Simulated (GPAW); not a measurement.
An input for GPAW 26.7.0 (AlN (F-43m)):

```python
import json
import numpy as np
from gpaw.mpi import world
from gpaw.response.g0w0 import G0W0

gw = G0W0('full.gpw',
    filename='gw',
    kpts=[0, 12],
    bands=(2, 6),
    ecut=105,
    nbands=50,
    integrate_gamma='WS',
    ppa=True,
    xc='rALDA',
    fxc_mode='GWG')
gw.calculate()
res = {mode: {k: v for k, v in r.items() if k != 'sigma_eskwn'}
       for mode, r in gw.all_results.items()}

if world.rank == 0:
    with open('result.json', 'w') as f:
        json.dump(res, f, default=lambda x: x.tolist())
```

```sh
mpirun -n 8 gpaw python run.py
```

The stored states that it reads are on a 6×6×6 mesh. The structure is cubic, space group F-43m (No. 216). The conventional cell has a = 4.368 Å, b = 4.368 Å, c = 4.368 Å, α = 90.00°, β = 90.00°, γ = 90.00°. Nearest to Al lie 4 N at 1.89 Å. N has 4 Al at 1.89 Å nearest. Farther neighbours and most contacts between anions are not listed.

Estimate wall time and host memory on 8 MPI ranks of Intel Xeon Platinum 8488C (Sapphire Rapids), shared host.

It took 24 s; on shared hardware allow 12 s to 48 s. Peak host memory was 2.5 GiB.

The screening grows as filled bands × empty bands × pairs of k points, times the square of the screening basis for the matrix.

[Paths, hosts, dates, memory and timing lines, banners, echoed tables and standing remarks are left out of the program output.]

[Logs are printed without paths, hosts, clocks, repeated set-up lines and the standing remarks that a program may print on its own settings, such as how far it seeks lower states.]

[Runs of the session that timed out or met a known fault of the program may be left out.]

[Hosts, paths, dates, database ids (printed as entryN), source tags and the programs' standing remarks are cut or masked in the printed files.]
